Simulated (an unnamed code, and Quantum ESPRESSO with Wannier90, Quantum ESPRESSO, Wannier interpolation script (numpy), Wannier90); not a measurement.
## OsRu: Hall conductivities by two programs

The same cell of OsRu goes through two programs. Which numbers are robust?

Program: unnamed code, and Quantum ESPRESSO with Wannier90. Level of theory: PBE, plane waves, spinors with spin–orbit coupling; Wannier interpolation. Results are calculated unless marked as measured.

## (1) The structure

Symmetry: P-6m2, No. 187, hexagonal system. Conventional cell: a = 2.727 Å, b = 2.727 Å, c = 4.300 Å, α = 90.00°, β = 90.00°, γ = 120.00°. Ru has 6 Os at 2.66 Å and 6 Ru at 2.73 Å nearest. Nearest to Os lie 6 Ru at 2.66 Å and 6 Os at 2.73 Å. Farther neighbours are not listed.

The cell is taken from the Materials Project. The cell comes from a database of computed structures and need not be a phase that has been made.

## (2) The state with spin–orbit coupling, the unnamed code

Without spin–orbit coupling the spin Hall conductivity of a non-magnetic crystal vanishes, so the run uses two-component states. It also sets the energy scale for the windows of the Wannier step. A path through the zone is solved too, as a test for the model.

The input, input.yaml:

```yaml
crystal:
  lattice:
    - [2.7270104592, 0.0, 0.0]
    - [-1.3635052296, 2.3616603341, 0.0]
    - [0.0, 0.0, 4.30032006]
  atoms:
    - { symbol: Ru, position: [0.33333333, 0.66666667, 0.0] }
    - { symbol: Os, position: [0.66666667, 0.33333333, 0.5] }
kpoints:
  mp_grid: { grid: [9, 9, 5] }
  band_path:
    path:
      - [0.0, 0.0, 0.0]
      - [0.5, 0.0, 0.0]
      - [0.3333333333, 0.3333333333, 0.0]
      - [0.0, 0.0, 0.0]
      - [0.0, 0.0, 0.5]
      - [0.5, 0.0, 0.5]
    npoints: 15
scf:
  occupations: { method: fermi_dirac, width: 0.05 }
  n_extra_bands: 22
  max_iter: 120
  mixing: { preconditioner: resta }
  convergence: { dr2_threshold: 1.0e-08 }
hamiltonian:
  xc: pbe
  pseudopotentials: { kind: nc_fr }
magnetization:
  noncollinear: true
  spin_orbit: true
basis:
  ecutwfc: 910.0
output:
  write_bands: true
  eigenvalues: true
checkpoint:
  write: ck
```

The run is started by

```bash
> dft run input.yaml --threads 2 --pin off --max-ram 6144MiB --backend cpu --events-out ev --progress --plain --runs-dir out
```

Numbers of over 12 decimals in the logs are rounded to 6 here.

The log of the run:

```text
Warning: basis.ecutwfc = 910 eV is below the records' recommended 1142.878222 eV, and the density's cutoff is lower with it unless basis.ecutrho_ratio is high enough to keep the records' density cutoff: compare with a run at a higher cutoff
scf.n_extra_bands = 22 over 32 filled bands (N_el = 32.0): the run solves 54 bands
Engine: dft, aarch64-unknown-linux-gnu
Pseudopotentials: kind: nc_fr
[...]
k-point 0: bands = [... 28 lower, 23.1012, 23.1012, 23.3446, 23.3446, 23.5820, 23.5820, 25.4545, 25.4545, ... 18 higher]
  k-point 1: bands = [... 28 lower, 22.7834, 22.7834, 23.9534, 23.9534, 24.0043, 24.1529, 24.1529, 24.1716, ... 18 higher]
  k-point 2: bands = [... 28 lower, 22.0969, 22.0969, 22.3607, 22.3607, 24.9611, 25.0307, 25.0307, 25.1438, ... 18 higher]
  k-point 35: bands = [... 28 lower, 23.3296, 23.4634, 24.0722, 24.1257, 26.0083, 26.1866, 26.5032, 26.5349, ... 18 higher]
[key lines of the parts left out:]
SCF converged after 10 iterations
Magnetization: |M| = 0.0000 μB,  M = (+0.0000, +0.0000, +0.0000) μB
Free energy (F): -5509.025937 eV
Fermi energy:    24.962755 eV
```

Run time: 32 s. Hardware: 2 threads of Arm Neoverse V2, shared host; peak memory 0.55 GiB.

Read from the output:

```yaml
fermi_energy: 24.96 eV
```

The run, held to time reversal, converged; its Fermi energy lies at 24.96 eV on this program's zero.

The cutoff lies under the one recommended for these potentials, to save time; total energies need not be converged at it.

## (3) The Wannier set

Hall sums need up to millions of k-points, far too many to solve directly. Wannier functions carry the Hamiltonian from a coarse mesh to any point. States in the frozen window are kept exactly on the mesh, and the wide outer window gives the s and p orbitals states to project on.

Trial orbitals: Ru 5s, Ru 5p, Ru 4d, Os 6s, Os 6p and Os 5d (36 spinor functions). The windows are counted from the Fermi energy of the run before: outer to 43.1 eV above it, frozen to 3.0 eV.

input.yaml, the sections that differ from step 2:

```yaml
kpoints:
  mp_grid: { grid: [9, 9, 5] }
checkpoint:
  read: ck
  post_process_only: true
output:
  wannier:
    kmesh: [6, 6, 3]
    projections:
      - { species: Ru, l: s, shell: 5 }
      - { species: Ru, l: p, shell: 5 }
      - { species: Ru, l: d, shell: 4 }
      - { species: Os, l: s, shell: 6 }
      - { species: Os, l: p, shell: 6 }
      - { species: Os, l: d, shell: 5 }
    seedname: w
    disentanglement: { window: [14.99, 68.11], frozen_window: [14.99, 27.96] }
# crystal, scf, hamiltonian, magnetization, basis: as in step 2
```

The log of the run:

```text
[...]
Ru: the file doesn't list 5p, so it is added from the neutral free atom
Os: the file doesn't list 6p, so it is added from the neutral free atom
[...]
Crystal: 2 atoms, lattice volume = 27.695 Å³
Basis set: ecut = 910 eV, 1749 PW (Γ)
Bands: 54, of which v1, the nominal top of the filled ones, is band 32 counted from 1 (31 counted from 0)
Symmetry: 12 space group operations + 12 with time reversal
[...]
--- Band table (eV; the first three rows and the last of 36) ---
  k-point 0: bands = [... 28 lower, 23.1012, 23.1012, 23.3446, 23.3446, 23.5820, 23.5820, 25.4545, 25.4545, ... 18 higher]
  k-point 1: bands = [... 28 lower, 22.7834, 22.7834, 23.9534, 23.9534, 24.0043, 24.1529, 24.1529, 24.1716, ... 18 higher]
  k-point 2: bands = [... 28 lower, 22.0969, 22.0969, 22.3607, 22.3607, 24.9611, 25.0307, 25.0307, 25.1438, ... 18 higher]
  k-point 35: bands = [... 28 lower, 23.3296, 23.4634, 24.0722, 24.1257, 26.0083, 26.1866, 26.5032, 26.5349, ... 18 higher]
[key lines of the parts left out:]
Magnetization: |M| = 0.0000 μB,  M = (+0.0000, +0.0000, +0.0000) μB
Free energy (F): -5509.025937 eV
Fermi energy:    24.962755 eV
```

It took 78 s on 2 threads; peak memory 1.3 GiB; 2.5 min of CPU time.

The run warns that some states missed the solver's threshold; the test on the path below shows whether that reached the model.

The run wrote the overlaps, projections and energies for the next step.

## (4) Sums over the zone

Now the model is summed over the zone. Several meshes show the convergence; the finer ones use the symmetry of the state to skip equivalent points.

A script picks the subspace from the projections, lowers the spread by a short descent, and takes spin and orbital operators from the orthonormalised projections. Pairs of states closer than 0.02 eV are damped in the spin and orbital sums (the key broadening serves the optics alone). Meshes are rounded to multiples of the Wannier mesh, and the results are averaged over the point group, which imposes its zeros and equalities. The tops of the windows are set anew from the energies on the Wannier mesh. 

The input, berry.in:

```
seed = w
model = projections
fermi_energy = 24.96276
temperature = 300
threads = 2
electrons = 16
meshes = 24 24 12  54 54 27  78 78 39
reduce_mesh = true
outer_window = 14.99 67.99
frozen_window = 14.99 27.96
subspace_iterations = 15
spread_steps = 150
start = atomic
broadening = 0.2
plane = -0.0 -0.5 -0.5  0 1 0  0 0 1
plane_points = 61
node_window = 0.2
node_mesh = 14
bands_file = bands.tsv
path = 0 0 0  0.5 0 0  0.33333333 0.33333333 0  0 0 0  0 0 0.5  0.5 0 0.5
check_window = 1.5
```

The run is started by

```bash
> python berry.py berry.in
```

The log of the run:

```text
Wannier interpolation of Berry-phase quantities

 bands 88, functions 36, k-points 108 (6 6 3), neighbours 8
 states in the outer window: 64 to 71; frozen: 20 to 24
 subspace: Omega_I = 30.4938 A^2 after 15 iterations; least singular value of the projections 3.61e-02; spread descent 150 steps; share on the trial orbitals 0.9863
 total spread 39.7868 A^2
   n      centre (A)                     spread (A^2)
   1    0.5270    2.0621    0.2068     1.2479
   2   -0.5211    2.0660    0.2080     1.2487
   3    0.0498    1.8589   -0.4870     1.1813
   4   -0.0502    1.8594   -0.4865     1.1752
   5   -0.6487    1.9741    0.1390     1.2625
   6    0.6542    1.9672    0.1386     1.2659
[...]
sums are averaged over 24 operations of the point group (12 with time reversal)
 Fermi level of the model for 16 electrons at 300 K: 24.8908 eV (-72 meV from the typed one)

 bands on the path within 1.5 eV of the Fermi level: miss against the run's own, r.m.s. 23.1 meV, largest 194 meV (835 levels)
 model ready after 32 s

 anomalous Hall conductivity at the Fermi level (S/cm)
   mesh            T = 0: yz          zx          xy    |  T: yz          zx          xy       seconds   points summed
   24   24   12          0.0         0.0         0.0  |         0.0         0.0         0.0       9.3      6912
   54   54   27          0.0         0.0         0.0  |         0.0         0.0         0.0       8.3      6480
   78   78   39          0.0         0.0         0.0  |         0.0         0.0         0.0      20.0     15876
 mesh 24 24 12: spin Hall z:xy x:yz y:zx    -188.2      77.6    -298.5; orbital    5967.7    7287.4    5837.9; Nernst   0.000   0.000   0.000
 mesh 54 54 27: spin Hall z:xy x:yz y:zx    -109.9     115.2    -157.8; orbital    5812.5    7620.7    5790.2; Nernst   0.000   0.000   0.000
 mesh 78 78 39: spin Hall z:xy x:yz y:zx    -141.8     214.6    -302.5; orbital    5820.0    7245.0    5851.4; Nernst   0.000   0.000   0.000
 largest part removed by the averaging on the shifted mesh 24 24 12 (noise of model and mesh): ahc 29, shc 104, ohc 54

 at the Fermi level, T = 300 K: states below 15.998, density of states 1.430 /eV a cell
[...]
plasma energies xx yy zz (eV):    7.810    7.810    8.859
[...]
spin Hall conductivity ((hbar/e) S/cm); rows current, columns field
   x         0.0        0.0        0.0
             0.0        0.0      214.6
             0.0      302.5        0.0
   y         0.0        0.0     -214.6
             0.0        0.0        0.0
          -302.5        0.0        0.0
   z         0.0     -141.8        0.0
           141.8        0.0        0.0
             0.0        0.0        0.0
 orbital (atom-centred) Hall conductivity ((hbar/e) S/cm); rows current, columns field
   x         0.0        0.0        0.0
             0.0        0.0     7245.0
             0.0    -5851.4        0.0
   y         0.0        0.0    -7245.0
             0.0        0.0        0.0
          5851.4        0.0        0.0
   z         0.0     5820.0        0.0
         -5820.0        0.0        0.0
             0.0        0.0        0.0
[...]
curvature map on 61 x 61 points: largest |Omega| x y z (A^2)      112.2      159.2      144.9

 touching points of neighbouring bands within 0.2 eV: 11 found (5 s; the search isn't exhaustive)
    k (fractional)              lower band  E-EF (eV)  Chern number
   0.4439   0.4472  -0.3335       15       0.190 line or unresolved
   0.3777  -0.0008  -0.3448       15      -0.108 line or unresolved
   0.3070   0.0760  -0.0190       15       0.192 line or unresolved
  -0.0067   0.0407   0.4022       18       0.154 line or unresolved
  -0.1122  -0.4459   0.3370       15       0.160 line or unresolved
  -0.4370  -0.1259  -0.3530       15       0.033 line or unresolved
  -0.1368  -0.4324  -0.3673       15      -0.070 line or unresolved
   0.1181   0.4413   0.3442       15       0.107 line or unresolved
  -0.4404  -0.4454  -0.3433       15       0.127 line or unresolved
  -0.3519   0.2784   0.0335       15      -0.188 line or unresolved
   0.4393   0.1229  -0.3521       15       0.048 line or unresolved

 done after 80 s
```

The job ended after 81 s (2 threads; peak memory 0.55 GiB).

Counting electrons on the dense mesh moves the Fermi energy by -72 meV from the typed one; the mesh and smearing of the self-consistent run and the miss of the model all enter. All sums of the script use the moved value.

The model follows the run's bands within 1.5 eV of the Fermi energy to 23 meV r.m.s. and 194 meV at worst, inside the 50 and 400 meV that were set as limits.

On the meshes from coarse to fine the spin Hall component z:xy at 300 K reads -188, -110 and -142 (hbar/e) S/cm. The last step changes it by about 22 %, so the sum is not converged.

T = 300 K, mesh [78, 78, 39]. The spin Hall conductivity by shift of the Fermi energy, zero at the neutral filling; values in (hbar/e) S/cm:

```csv
shift of the Fermi energy (eV),z:xy,x:yz,y:zx
-1.50,-522,228,-1025
-1.35,-458,361,-772
-1.20,-424,625,-704
-1.05,-345,963,-693
-0.95,-420,882,-679
-0.80,-488,581,-627
-0.65,-458,274,-365
-0.50,-402,17,-427
-0.35,-357,-93.4,-410
-0.20,-263,-46.2,-420
-0.05,-160,141,-285
0.00,-142,215,-302
0.05,-119,180,-210
0.20,-78.7,205,-173
0.35,-43.6,127,26.6
0.50,31.8,-61.7,-79.8
0.65,105,-317,-258
0.80,200,-843,-838
0.95,263,-1506,-821
1.05,391,-1857,-484
1.20,744,-1870,-121
1.35,1060,-1442,-166
1.50,1507,-479,-165
```

## (5) Self-consistent run, Quantum ESPRESSO

The second program starts from the same cell.

The input, scf.in:

```
&control
  calculation = 'scf', prefix = 'w', outdir = './tmp', pseudo_dir = './pseudo'
/
&system
  ibrav = 0, nat = 2, ntyp = 2
  ecutwfc = 71
  occupations = 'smearing', smearing = 'fd', degauss = 0.003675
  nbnd = 55
  noncolin = .true., lspinorb = .true.
/
&electrons
  conv_thr = 1e-09, mixing_beta = 0.1, mixing_mode = 'TF', electron_maxstep = 100
/
CELL_PARAMETERS angstrom
 2.72701046 0.00000000 0.00000000
 -1.36350523 2.36166033 0.00000000
 0.00000000 0.00000000 4.30032006
ATOMIC_SPECIES
 Ru 1.0 Ru.upf
 Os 1.0 Os.upf
ATOMIC_POSITIONS crystal
 Ru 0.33333333 0.66666667 0.00000000
 Os 0.66666667 0.33333333 0.50000000
K_POINTS automatic
 9 9 5 0 0 0
```

The run is started by

```bash
> OMP_NUM_THREADS=1 mpirun -n 2 pw.x -nk 2 -in scf.in > scf.out
```

The log of the run:

```text
[excerpt: banner, timings and solver notes left out]
Program PWSCF v.7.5 starts
     bravais-lattice index     =            0
     lattice parameter (alat)  =       5.1533  a.u.
     unit-cell volume          =     186.8967 (a.u.)^3
     number of atoms/cell      =            2
     number of atomic types    =            2
     number of electrons       =        32.00
     number of Kohn-Sham states=           55
[...]
Called by electrons:
     Called by c_bands:
     Called by *egterg:
     Called by h_psi:
     General routines
     Parallel routines
=------------------------------------------------------------------------------=
   JOB DONE.
=------------------------------------------------------------------------------=
=------------------------------------------------------------------------------=
   JOB DONE.
=------------------------------------------------------------------------------=
[key lines of the parts left out:]
!    total energy              =    -404.90698211 Ry
the Fermi energy is    24.9633 ev
convergence has been achieved in  14 iterations
```

Read from the output:

```
Fermi energy : 24.96 eV
```

The run, held to time reversal, converged; its Fermi energy lies at 24.96 eV on this program's zero.

## (6) States on the Wannier mesh

This interface needs every point of a uniform mesh, without symmetry, and many empty states for the outer window.

The input, nscf.in:

```
&control
  calculation = 'nscf', prefix = 'w', outdir = './tmp', pseudo_dir = './pseudo', verbosity = 'low'
/
&system
  ibrav = 0, nat = 2, ntyp = 2
  ecutwfc = 71
  occupations = 'smearing', smearing = 'fd', degauss = 0.003675
  nbnd = 90
  noncolin = .true., lspinorb = .true.
  nosym = .true., noinv = .true.
/
&electrons
  conv_thr = 1e-09, mixing_beta = 0.1, mixing_mode = 'TF', electron_maxstep = 100, diago_full_acc = .true.
/
CELL_PARAMETERS angstrom
 2.72701046 0.00000000 0.00000000
 -1.36350523 2.36166033 0.00000000
 0.00000000 0.00000000 4.30032006
ATOMIC_SPECIES
 Ru 1.0 Ru.upf
 Os 1.0 Os.upf
ATOMIC_POSITIONS crystal
 Ru 0.33333333 0.66666667 0.00000000
 Os 0.66666667 0.33333333 0.50000000
K_POINTS crystal
108
 0.0000000000 0.0000000000 0.0000000000 0.00925926
 0.0000000000 0.0000000000 0.3333333333 0.00925926
 0.0000000000 0.0000000000 0.6666666667 0.00925926
 ... (the rest of the uniform mesh)
```

The run is started by

```bash
> OMP_NUM_THREADS=1 mpirun -n 2 pw.x -nk 2 -in nscf.in > nscf.out
```

The log of the run:

```text
[excerpt: banner, timings and solver notes left out]
[banner, memory and clock lines left out]
     bravais-lattice index     =            0
     lattice parameter (alat)  =       5.1533  a.u.
     unit-cell volume          =     186.8967 (a.u.)^3
     number of atoms/cell      =            2
     number of atomic types    =            2
     number of electrons       =        32.00
     number of Kohn-Sham states=           90
     kinetic-energy cutoff     =      71.0000  Ry
     charge density cutoff     =     284.0000  Ry
[...]
Dense  grid:    15049 G-vectors     FFT dimensions: (  27,  27,  45)
     The potential is recalculated from file :
     ./tmp/w.save/charge-density
     Starting wfcs are   40 randomized atomic wfcs +   50 random wfcs
     Band Structure Calculation
     End of band structure calculation
     Number of k-points >= 100: set verbosity='high' to print the bands.
     the Fermi energy is    24.8647 ev
     (compare with:    24.9633 eV, computed in scf)
     XML data file, pseudopotentials, collected wavefunctions
```

## (7) The interface to Wannier90

Overlaps between neighbouring points give spreads and the position operator; the spin matrices serve the spin current.

The input, pw2wan.in:

```
&inputpp
  outdir = './tmp', prefix = 'w', seedname = 'w'
  write_mmn = .true., write_amn = .true., write_spn = .true., spn_formatted = .true.
/
```

The run is started by

```bash
> OMP_NUM_THREADS=1 mpirun -n 2 pw2wannier90.x -in pw2wan.in > pw2wannier90.out
```

The log of the run:

```text
[excerpt: banner, timings and solver notes left out]
[banner, memory and clock lines left out]
     Reading nscf_save data
     ./tmp/w.save/
     IMPORTANT: XC functional enforced from input :
     Exchange-correlation= PBE
                           (   1   4   3   4   0   0   0)
     Any further DFT definition will be discarded
     Please, verify this is what you really want
     Reading collected, re-writing distributed wavefunctions
      Spin CASE ( non-collinear )
  Wannier mode is: standalone
  -----------------
  *** Reading nnkp
  -----------------
[...]
-0.000005    0.577353    0.000000  1  1  1    1.000000
[... cut ...]
  *** Compute  A projections
  Number of local k points =      108
  AMN calculated
  ---------------
  *** Compute  M
  ---------------
  Number of local k points =      108
  MMN calculated
  ------------------
  *** Compute  Spin
  ------------------
  Number of local k points =      108
  SPIN calculated
  *** Orbital terms are not computed
  *** SHC terms are not computed
  ----------------
  *** Write bands
  ----------------
  *** Plot info is not printed
  *** Parity info is not printed
  ------------
  *** Stop pp
  ------------
     Internal routines:
     Internal routines:
```

(Part 1 of 2 ends here.)

[Logs and program files are shortened in this print: banners, set-up blocks, solver, clock and traceback lines can be left out without a mark of their own.]

[Logs are printed without paths, hosts, clocks, repeated set-up lines and the standing remarks that a program may print on its own settings, such as how far it seeks lower states.]

[Hosts, paths, dates, database ids (printed as entryN), source tags and the programs' standing remarks are cut or masked in the printed files.]

[Where a cell is said to come from a database of computed structures, the database is the Materials Project.]

[Lattice constants of own cells that a recipe calls measured were typed without a cited source.]
